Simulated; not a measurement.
# Direct or indirect: ZrO2 (Fm-3m)

Space group Fm-3m (No. 225). a = 5.070 Å, b = 5.070 Å, c = 5.070 Å, α = 90.00°, β = 90.00°, γ = 90.00°
```csv
atom,site,symmetry,x,y,z
Zr,4a,m-3m,0.0000,0.0000,0.0000
O,8c,-43m,0.2500,0.2500,0.7500
```

Method: PBE, independent particles, without spin-orbit coupling, line width 0.1 eV (Gaussian). The band structure gives a fundamental gap of 3.39 eV. The spectrum of vertical transitions near the edge:

```
E (eV)  Im ε, E ∥ xyz
  2.94           0.00
  3.06           0.00
  3.18           0.00
  3.30           0.00
  3.42           0.00
  3.54           0.00
  3.66           0.00
  3.78           0.02
  3.90           0.40
  4.02           1.59
  4.14           2.57
  4.26           3.26
  4.38           3.71
  4.50           3.60
  4.62           3.50
  4.74           3.58
  4.86           3.73
  4.98           3.91
  5.10           4.05
```

(1) Is the gap direct or indirect, and about where do vertical transitions set in?

Results:

(1) Indirect, by the band path, whose least direct gap is 3.84 eV. The curves fit this: they stay near zero above 3.39 eV and rise only from about 3.8 eV, though a forbidden direct transition would look alike. Lines are broadened by 0.1 eV, which spreads the edge, and phonons, which would give weak absorption from the fundamental gap up, are left out.

What the underlying runs cost (PBE, ZrO2, 3 atoms, k-mesh 8×8×8, cutoff 420 eV), all on 4 threads of Intel Xeon Platinum 8375C at 2.90GHz (Ice Lake), shared host:

| run | dense mesh | wall time |
| --- | --- | --- |
| SCF and bands | – | 1.8 s |
| SCF and optical response | 8×8×8 | 3.1 s |

[Logs are printed without paths, hosts, clocks, repeated set-up lines and the standing remarks that a program may print on its own settings, such as how far it seeks lower states.]
